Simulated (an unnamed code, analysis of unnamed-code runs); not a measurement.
## V_Na-I_F in NaF (Fm-3m), charge −1

How does the lattice of NaF (Fm-3m) respond to V_Na-I_F at charge −1, and which states lie at the filling edge? The model is a cell of 54 host atoms with 1 site emptied and 1 I put on a site of the host.

Program: the unnamed code. Level of theory: plane-wave PAW DFT, PBEsol; relaxation and single points of a defect supercell at fixed charge in a uniform background. Results are calculated unless marked as measured.

### 1. Starting point

The cell holds 53 atoms: 26 Na, 26 F and 1 I. Cell: a = 9.817 Å, b = 9.817 Å, c = 9.817 Å, α = 60.0°, β = 60.0°, γ = 60.0°. It derives from NaF (space group Fm-3m). Nearest the centre at fractional (0.583, 0.583, 0.417): I28 at 1.16 Å, Na35 at 2.59 Å, Na47 at 2.59 Å, F32 at 2.59 Å, Na33 at 2.59 Å, Na45 at 2.59 Å, F44 at 2.59 Å, F34 at 2.59 Å. The cell carries charge −1.

Screening for the image-charge correction: ε∞ = 1.89, ε0 = 5.29, from a response run on this crystal (DFPT, PBEsol) at that run's own cell.

The cell's shortest repeat is 9.8 Å.

### 2. Geometry, PBEsol

Each atom starts 0.05 Å or so off its site in a random direction: a symmetric start keeps its symmetry, and would miss off-centre moves and Jahn–Teller distortions. Forces are taken at the zone centre alone. The cell holds 1 electron more than the neutral one, with a uniform background that keeps it neutral on the whole.

Input file qm1.relax_smeared/input.yaml:

```yaml
crystal:
  lattice:
    - [0.0, 6.94172331, 6.94172331]
    - [6.94172331, 0.0, 6.94172331]
    - [6.94172331, 6.94172331, 0.0]
  atoms:
    - { symbol: Na, position: [0.0, 0.0, 0.0] }
    - { symbol: F, position: [0.16666667, 0.16666667, 0.16666667] }
    - { symbol: Na, position: [0.0, 0.0, 0.33333333] }
    - { symbol: F, position: [0.16666667, 0.16666667, 0.5] }
    - { symbol: Na, position: [0.0, 0.0, 0.66666667] }
    - { symbol: F, position: [0.16666667, 0.16666667, 0.83333333] }
    - { symbol: Na, position: [0.0, 0.33333333, 0.0] }
    - { symbol: F, position: [0.16666667, 0.5, 0.16666667] }
    - { symbol: Na, position: [0.0, 0.33333333, 0.33333333] }
    - { symbol: F, position: [0.16666667, 0.5, 0.5] }
    - { symbol: Na, position: [0.0, 0.33333333, 0.66666667] }
    - { symbol: F, position: [0.16666667, 0.5, 0.83333333] }
    - { symbol: Na, position: [0.0, 0.66666667, 0.0] }
    - { symbol: F, position: [0.16666667, 0.83333333, 0.16666667] }
    - { symbol: Na, position: [0.0, 0.66666667, 0.33333333] }
    - { symbol: F, position: [0.16666667, 0.83333333, 0.5] }
    - { symbol: Na, position: [0.0, 0.66666667, 0.66666667] }
    - { symbol: F, position: [0.16666667, 0.83333333, 0.83333333] }
    - { symbol: Na, position: [0.33333333, 0.0, 0.0] }
    - { symbol: F, position: [0.5, 0.16666667, 0.16666667] }
    - { symbol: Na, position: [0.33333333, 0.0, 0.33333333] }
    - { symbol: F, position: [0.5, 0.16666667, 0.5] }
    - { symbol: Na, position: [0.33333333, 0.0, 0.66666667] }
    - { symbol: F, position: [0.5, 0.16666667, 0.83333333] }
    - { symbol: Na, position: [0.33333333, 0.33333333, 0.0] }
    - { symbol: F, position: [0.5, 0.5, 0.16666667] }
    - { symbol: Na, position: [0.33333333, 0.33333333, 0.33333333] }
    - { symbol: I, position: [0.5, 0.5, 0.5] }
    - { symbol: Na, position: [0.33333333, 0.33333333, 0.66666667] }
    - { symbol: F, position: [0.5, 0.5, 0.83333333] }
    - { symbol: Na, position: [0.33333333, 0.66666667, 0.0] }
    - { symbol: F, position: [0.5, 0.83333333, 0.16666667] }
    - { symbol: Na, position: [0.33333333, 0.66666667, 0.33333333] }
    - { symbol: F, position: [0.5, 0.83333333, 0.5] }
    - { symbol: Na, position: [0.33333333, 0.66666667, 0.66666667] }
    - { symbol: F, position: [0.5, 0.83333333, 0.83333333] }
    - { symbol: Na, position: [0.66666667, 0.0, 0.0] }
    - { symbol: F, position: [0.83333333, 0.16666667, 0.16666667] }
    - { symbol: Na, position: [0.66666667, 0.0, 0.33333333] }
    - { symbol: F, position: [0.83333333, 0.16666667, 0.5] }
    - { symbol: Na, position: [0.66666667, 0.0, 0.66666667] }
    - { symbol: F, position: [0.83333333, 0.16666667, 0.83333333] }
    - { symbol: Na, position: [0.66666667, 0.33333333, 0.0] }
    - { symbol: F, position: [0.83333333, 0.5, 0.16666667] }
    - { symbol: Na, position: [0.66666667, 0.33333333, 0.33333333] }
    - { symbol: F, position: [0.83333333, 0.5, 0.5] }
    - { symbol: Na, position: [0.66666667, 0.33333333, 0.66666667] }
    - { symbol: F, position: [0.83333333, 0.5, 0.83333333] }
    - { symbol: Na, position: [0.66666667, 0.66666667, 0.0] }
    - { symbol: F, position: [0.83333333, 0.83333333, 0.16666667] }
    - { symbol: F, position: [0.83333333, 0.83333333, 0.5] }
    - { symbol: Na, position: [0.66666667, 0.66666667, 0.66666667] }
    - { symbol: F, position: [0.83333333, 0.83333333, 0.83333333] }
  host:
    repeats: [3, 3, 3]
    atoms:
      - { symbol: Na, position: [0.0, 0.0, 0.0] }
      - { symbol: F, position: [0.5, 0.5, 0.5] }
total_charge: -1
basis:
  ecutwfc: 420
  xc_grid: 2
hamiltonian:
  xc: pbesol
  pseudopotentials: { kind: paw, paw: { folder: soft_1 }, xc_functional: pbe }
kpoints:
  mp_grid: { grid: [1, 1, 1] }
scf:
  occupations: { method: fermi_dirac, width: 0.01 }
  max_iter: 100
output:
  forces: true
  charged_corrections:
    epsilon: 1.89
    static_epsilon: 5.29
    defect_position: [0.583333, 0.583333, 0.416667]
relax:
  f_tol: 0.01
  max_steps: 80
  random_displacement: { amplitude: 0.05, seed: 3800 }
checkpoint:
  write: "../qm1.relax_smeared.run"
  compress: false
  write_wavefunctions: true
  write_every: 100000
```

Launch:

```
> dft run input.yaml --threads 4 --pin off --max-ram 7536MiB --backend cpu --events-out ev --progress --plain --runs-dir out
```

Numbers of over 12 decimals in the logs are rounded to 6 here.

The log of the run:

```text
[... repeated set-up lines and file paths are left out, and long positions are rounded to six places ...]
Engine: dft, aarch64-unknown-linux-gnu
Pseudopotentials: kind: paw
Pseudopotential: Na, paw, valence charge 9, recommended cutoff 420 eV (normal), soft_1/Na.paw
Pseudopotential: F, paw, valence charge 7, recommended cutoff 420 eV (normal), soft_1/F.paw
Pseudopotential: I, paw, valence charge 17, recommended cutoff 420 eV (normal), soft_1/I.paw
Functional definition: PBEsol
  exchange = pbesol_x
  correlation = pbesol_c
Crystal: 53 atoms, lattice volume = 669.009 Å³
Basis set: ecut = 420 eV, 13107 PW (Γ), exchange–correlation on 144×144×144 points (8 copies of the dense FFT grid, shifted against one another)
Bands: 270, of which v1, the nominal top of the filled ones, is band 217 counted from 1 (216 counted from 0)
Symmetry: 1 space group operations
k-points: 1
Non-local potential: Na, projectors of the file, l = 0: 3, l = 1: 2, l = 2: 1
Non-local potential: F, projectors of the file, l = 0: 2, l = 1: 2, l = 2: 1
Non-local potential: I, projectors of the file, l = 0: 2, l = 1: 2, l = 2: 2, l = 3: 1
PAW form: soft (Blöchl's): semilocal exchange-correlation on the pseudo side does not see the compensation charge
PAW frozen core: Na, regenerated for the run's functional, and the local potential with it (the file was generated under x = pbe(κ = 0.804, μ = 0.219515), c = pbe(β = 0.066725))
PAW frozen core: F, regenerated for the run's functional, and the local potential with it (the file was generated under x = pbe(κ = 0.804, μ = 0.219515), c = pbe(β = 0.066725))
PAW frozen core: I, regenerated for the run's functional, and the local potential with it (the file was generated under x = pbe(κ = 0.804, μ = 0.219515), c = pbe(β = 0.066725))
PAW one-centre angular grid: Na, 110 points (default); XC on 64 Gauss nodes
PAW one-centre angular grid: F, 110 points (default); XC on 64 Gauss nodes
PAW one-centre angular grid: I, 590 points (default); XC on 64 Gauss nodes
Initial density: superposition of atomic densities (chi_scale 0.1, normalization cell, long waves kept (reshape's long-wave potential 0.18 eV rms))
Initial wavefunctions: pseudopotential atomic-orbital guess
Functional: x = pbesol(κ = 0.804, μ = 0.123457), c = pbesol(β = 0.046)
SCF iter   1: F=—  HF=-66747.891080 eV  |F-HF|=—  |Δ(HF+E_count)|=         —  Δρ=2.14e-1  dr2=2.28e2  ethr=3.10e-3  ⟨swp⟩=7.0  Hψ=1125  notcnv=0  defer=9
preconditioner: auto → Resta (q_TF=auto, 2.538 Å⁻¹)  ε∞=4.3  [insulator: Δε(μ)=1.555 eV  Ē_g=10.249 eV  σ=0.010 eV  W_gap=1.00  n_scr=168 (ndim 8)  ℏωp=18.5 eV  f_vac=0.005  D(μ)=0.00/eV (n_scr^D=0)  ε∞_Penn≈4.3]
SCF iter   2: F=—  HF=-66684.982183 eV  |F-HF|=—  |Δ(HF+E_count)|=    6.29e1  Δρ=6.29e-2  dr2=3.23e1  ethr=3.10e-3  ⟨swp⟩=3.0  Hψ=536  notcnv=0  defer=49
SCF iter   3: F=—  HF=-66674.471519 eV  |F-HF|=—  |Δ(HF+E_count)|=    1.05e1  Δρ=1.87e-2  dr2=3.92e0  ethr=3.10e-3  ⟨swp⟩=3.0  Hψ=512  notcnv=0  defer=45
SCF iter   4: F=—  HF=-66672.879474 eV  |F-HF|=—  |Δ(HF+E_count)|=    1.59e0  Δρ=4.26e-3  dr2=1.65e-1  ethr=9.03e-4  ⟨swp⟩=3.0  Hψ=536  notcnv=0  defer=45
SCF iter   5: F=—  HF=-66672.876214 eV  |F-HF|=—  |Δ(HF+E_count)|=   3.26e-3  Δρ=1.96e-3  dr2=3.48e-2  ethr=3.80e-5  ⟨swp⟩=5.0  Hψ=494  notcnv=0  defer=44
SCF iter   6: F=—  HF=-66672.870435 eV  |F-HF|=—  |Δ(HF+E_count)|=   5.78e-3  Δρ=4.55e-4  dr2=4.25e-3  ethr=8.01e-6  ⟨swp⟩=4.0  Hψ=417  notcnv=0  defer=44
SCF iter   7: F=—  HF=-66672.869405 eV  |F-HF|=—  |Δ(HF+E_count)|=   1.03e-3  Δρ=1.82e-4  dr2=3.53e-4  ethr=9.79e-7  ⟨swp⟩=3.0  Hψ=328  notcnv=0  defer=44
SCF iter   8: F=—  HF=-66672.870414 eV  |F-HF|=—  |Δ(HF+E_count)|=   1.01e-3  Δρ=9.86e-5  dr2=5.55e-5  ethr=8.12e-8  ⟨swp⟩=3.0  Hψ=528  notcnv=0  defer=44
SCF iter   9: F=—  HF=-66672.870409 eV  |F-HF|=—  |Δ(HF+E_count)|=   5.40e-6  Δρ=3.18e-5  dr2=8.33e-6  ethr=1.28e-8  ⟨swp⟩=2.0  Hψ=311  notcnv=0  defer=44
SCF iter  10: F=-66672.870409 eV  HF=-66672.870409 eV  |F-HF|=7.43e-8  |Δ(HF+E_count)|=   1.76e-7  Δρ=6.25e-6  dr2=4.05e-7  ethr=5.76e-10  ⟨swp⟩=4.0  Hψ=894  notcnv=0
SCF 1 converged in 10 iterations: F = -66672.870409 eV  dr2 = 4.05e-7
  greatest PAW one-centre occupation: 1.000 electrons in one spin orbital (limit 2), on the Na atom at site 46 (counted from 0), in its partial waves of l = 1
relax step   1: F+E_penalty+E_count = -66672.87040913 eV  Δ(F+E_penalty+E_count) = +0.000e0 eV  max|allowed force component| = 4.315e0 eV/Å  Δτ_max = 0.0000 Å  (10 SCF iters, dr2 threshold 2.50e-6 eV, accepted)
[... the SCF cycles and remarks between the steps are left out from here to the last step ...]
relax step   2: F+E_penalty+E_count = -66676.08747163 eV  Δ(F+E_penalty+E_count) = -3.217e0 eV  max|allowed force component| = 1.638e0 eV/Å  Δτ_max = 0.1995 Å  (6 SCF iters, dr2 threshold 1.00e-4 eV, accepted)
relax step   3: F+E_penalty+E_count = -66677.01066582 eV  Δ(F+E_penalty+E_count) = -9.232e-1 eV  max|allowed force component| = 7.565e-1 eV/Å  Δτ_max = 0.1949 Å  (6 SCF iters, dr2 threshold 1.00e-4 eV, accepted)
relax step   4: F+E_penalty+E_count = -66677.29624471 eV  Δ(F+E_penalty+E_count) = -2.856e-1 eV  max|allowed force component| = 3.343e-1 eV/Å  Δτ_max = 0.1967 Å  (6 SCF iters, dr2 threshold 8.25e-5 eV, accepted)
relax step   5: F+E_penalty+E_count = -66677.44407503 eV  Δ(F+E_penalty+E_count) = -1.478e-1 eV  max|allowed force component| = 1.573e-1 eV/Å  Δτ_max = 0.2000 Å  (6 SCF iters, dr2 threshold 2.18e-5 eV, accepted)
relax step   6: F+E_penalty+E_count = -66677.48541615 eV  Δ(F+E_penalty+E_count) = -4.134e-2 eV  max|allowed force component| = 2.240e-2 eV/Å  Δτ_max = 0.1687 Å  (6 SCF iters, dr2 threshold 4.83e-6 eV, accepted)
SCF iter   1: F=—  HF=-66677.485736 eV  |F-HF|=—  |Δ(HF+E_count)|=         —  Δρ=7.78e-4  dr2=2.10e-3  ethr=5.17e-6  ⟨swp⟩=6.0  Hψ=637  notcnv=0  defer=44
SCF iter   2: F=—  HF=-66677.485003 eV  |F-HF|=—  |Δ(HF+E_count)|=   7.33e-4  Δρ=3.91e-4  dr2=5.41e-4  ethr=4.84e-7  ⟨swp⟩=2.0  Hψ=337  notcnv=0  defer=44
SCF iter   3: F=—  HF=-66677.484783 eV  |F-HF|=—  |Δ(HF+E_count)|=   2.19e-4  Δρ=5.09e-5  dr2=1.04e-5  ethr=1.25e-7  ⟨swp⟩=3.0  Hψ=419  notcnv=0  defer=44
SCF iter   4: F=—  HF=-66677.486019 eV  |F-HF|=—  |Δ(HF+E_count)|=   1.24e-3  Δρ=3.40e-5  dr2=4.44e-6  ethr=2.39e-9  ⟨swp⟩=2.0  Hψ=412  notcnv=0  defer=44
SCF iter   5: F=—  HF=-66677.486018 eV  |F-HF|=—  |Δ(HF+E_count)|=   1.01e-6  Δρ=4.72e-6  dr2=1.18e-7  ethr=1.02e-9  ⟨swp⟩=2.0  Hψ=410  notcnv=0  defer=44
SCF iter   6: F=-66677.486018 eV  HF=-66677.486018 eV  |F-HF|=6.42e-9  |Δ(HF+E_count)|=   7.65e-8  Δρ=1.93e-6  dr2=1.37e-8  ethr=2.30e-11  ⟨swp⟩=4.0  Hψ=891  notcnv=0
SCF 7 converged in 6 iterations: F = -66677.486018 eV  dr2 = 1.37e-8
relax step   7: F+E_penalty+E_count = -66677.48601767 eV  Δ(F+E_penalty+E_count) = -6.015e-4 eV  max|allowed force component| = 4.094e-3 eV/Å  Δτ_max = 0.0096 Å  (6 SCF iters, accepted)
NSCF: frozen V_eff on 1 k-points
the band table was solved once a step of the walk had ended and its energy, with any forces and stress, was formed, with the checks that follow a solve (991 applications of the Hamiltonian). They found nothing against the state; [...]
SCF converged after 6 iterations
Free energy (F): -66677.486018 eV
Harris-Foulkes:  -66677.486018 eV  (|F-HF|=6.42e-9)
Internal energy: -66677.486018 eV  (E = F + TS)
E sigma→0 (E₀):  -66677.486018 eV
Fermi energy:    5.461169 eV
--- Per-component energies (eV) ---
  E_band       = -6359.855559
  E_kinetic    = 8294.964000
  E_local      = -49988.023260  (includes V_loc(G=0)·N_el)
  E_nonlocal   = 9652.532053
  E_hartree    = 17183.934023
  E_xc         = -3066.379764
  E_vxc        = -3933.456232  (∫ρ·V_xc dr)
  E_paw        = -17225.176781  (= ΣΔE_a)
  E_vpaw       = -4753.758785  (= ΣTr[D̂ρ^β])
  E_aug_tail   = 0.017064  (compensation charges beyond the density's cutoff)
  E_ewald      = -31532.291037
  E_core_change = 2.937684  (= ΣΔE_core)
  E_smearing   = -0.000000  (= −TS)
  E_closure    = -0.000000  (closes the sum)
  E_deformation_potential = -13.093439  (in the stress; not in F)
  Σ components = -66677.486018   (vs F -66677.486018, Δ=0.00e0)
--- Forces (eV/Å), atoms counted from 1 ---
  atom   1  Na    -0.00005431     0.00005721    -0.00127742
  atom   2  F      0.00019467     0.00020960    -0.00078769
  [... 25 atoms left out ...]
  atom  28  I      0.00021894    -0.00029937     0.00409342
  atom  29  Na    -0.00001201    -0.00001032    -0.00103434
  [... 2 atoms left out ...]
  atom  32  F      0.00005438     0.00354792    -0.00246194
  atom  33  Na     0.00008867    -0.00157219    -0.00065105
  atom  34  F     -0.00361517    -0.00010895    -0.00232131
  atom  35  Na     0.00169534    -0.00005468    -0.00079602
  [... 8 atoms left out ...]
  atom  44  F      0.00324947    -0.00017618    -0.00224029
  atom  45  Na    -0.00159842    -0.00010924    -0.00080002
  atom  46  F      0.00011317    -0.00335560    -0.00205034
  atom  47  Na     0.00011212     0.00172810    -0.00076868
  [... 6 atoms left out ...]
  max |Σ_I F_I| component: 5.48e-5 eV/Å
--- Charged-cell corrections in eV (Makov–Payne, q = -1.000 e, ε = 5.290) ---
  F (periodic)     = -66677.486018  (uncorrected; the corrections below are reported, never added to it)
  E_corr1          = +0.449464  (monopole, q²α_M/2εL)
  F Makov-Payne    = -66677.036553  (F + E_corr1; no measured alignment; for a localised charge, not one spread in a band: unchecked)
  no potential alignment in this run, which stands beside a crystal: run the host's input off dft write-host-input, and read the two finished runs by dft place-levels (neither reads a slab, a wire or a sheet, whose cell leaves a vacuum)
--- Band table (eV) ---
  k-point 0: bands = ["-45.9292", "-45.7152", "-45.7142", "-45.7122", [... 262 left out ...] "15.1561", "15.2638", "15.4072", "15.8940"]
--- Relaxed structure (7 steps of the walk, 7 accepted, 0 SCFs on fresh bases) ---
  F+E_penalty+E_count = -66677.48601767 eV   max|allowed force component| = 4.094e-3 eV/Å
  atoms:
    - { symbol: Na, position: [-0.002198, -0.002970, 0.002225] }
    - { symbol: F, position: [0.165165, 0.164380, 0.167323] }
    [... 25 atoms left out ...]
    - { symbol: I, position: [0.567473, 0.566695, 0.432556] }
    - { symbol: Na, position: [0.342326, 0.341554, 0.657702] }
    [... 2 atoms left out ...]
    - { symbol: F, position: [0.478407, 0.861051, 0.138192] }
    - { symbol: Na, position: [0.311925, 0.685072, 0.314170] }
    - { symbol: F, position: [0.478404, 0.861050, 0.521633] }
    - { symbol: Na, position: [0.311930, 0.685081, 0.688106] }
    [... 8 atoms left out ...]
    - { symbol: F, position: [0.861834, 0.477618, 0.138216] }
    - { symbol: Na, position: [0.685869, 0.311142, 0.314175] }
    - { symbol: F, position: [0.861823, 0.477606, 0.521635] }
    - { symbol: Na, position: [0.685860, 0.311142, 0.688099] }
    [... 6 atoms left out ...]
```

Run time: 23 s. Hardware: 4 threads of Arm Neoverse V2, shared host; peak memory 0.97 GiB; 86 s of CPU time.

Relaxation path:

```tsv
step	energy less that of the first step (eV)	largest force component (eV/Å)
1	0.0000	4.3153
2	-3.2171	1.6379
3	-4.1403	0.7565
4	-4.4258	0.3343
5	-4.5737	0.1573
6	-4.6150	0.0224
7	-4.6156	0.0041
```

The atoms that moved most (Å, from the sites as typed, ahead of the random displacement, the mean shift of all atoms taken out):

```tsv
atom	dx	dy	dz	length
I28	0.000	0.000	0.928	0.928
F32	0.000	-0.348	0.039	0.350
F34	0.348	0.000	0.039	0.350
F46	0.000	0.348	0.039	0.350
F44	-0.348	0.000	0.039	0.350
Na33	0.000	-0.282	-0.024	0.283
Na35	0.282	0.000	-0.024	0.283
Na45	-0.282	0.000	-0.024	0.283
```

The largest force component ends at 0.0041 eV/Å, within the tolerance of 0.01 eV/Å. The energy fell by 4.62 eV, counted from the randomly displaced start.

The atoms nearest to the centre after the run:

```tsv
atom	distance (Å)
I28	0.226
Na35	2.846
Na33	2.850
Na47	2.851
Na45	2.855
F34	2.915
F32	2.919
F46	2.920
F44	2.924
```

[end of part 1 of 2]

[Logs are printed without paths, hosts, clocks, repeated set-up lines and the standing remarks that a program may print on its own settings, such as how far it seeks lower states.]

[Hosts, paths, dates, database ids (printed as entryN), source tags and the programs' standing remarks are cut or masked in the printed files.]

[A defect's name tells the site on which it was built; relaxed atoms can leave that site.]

[For some hosts the program warned that the k-mesh of the response run may be too coarse for force constants and the static dielectric constant; such warnings are not shown here.]
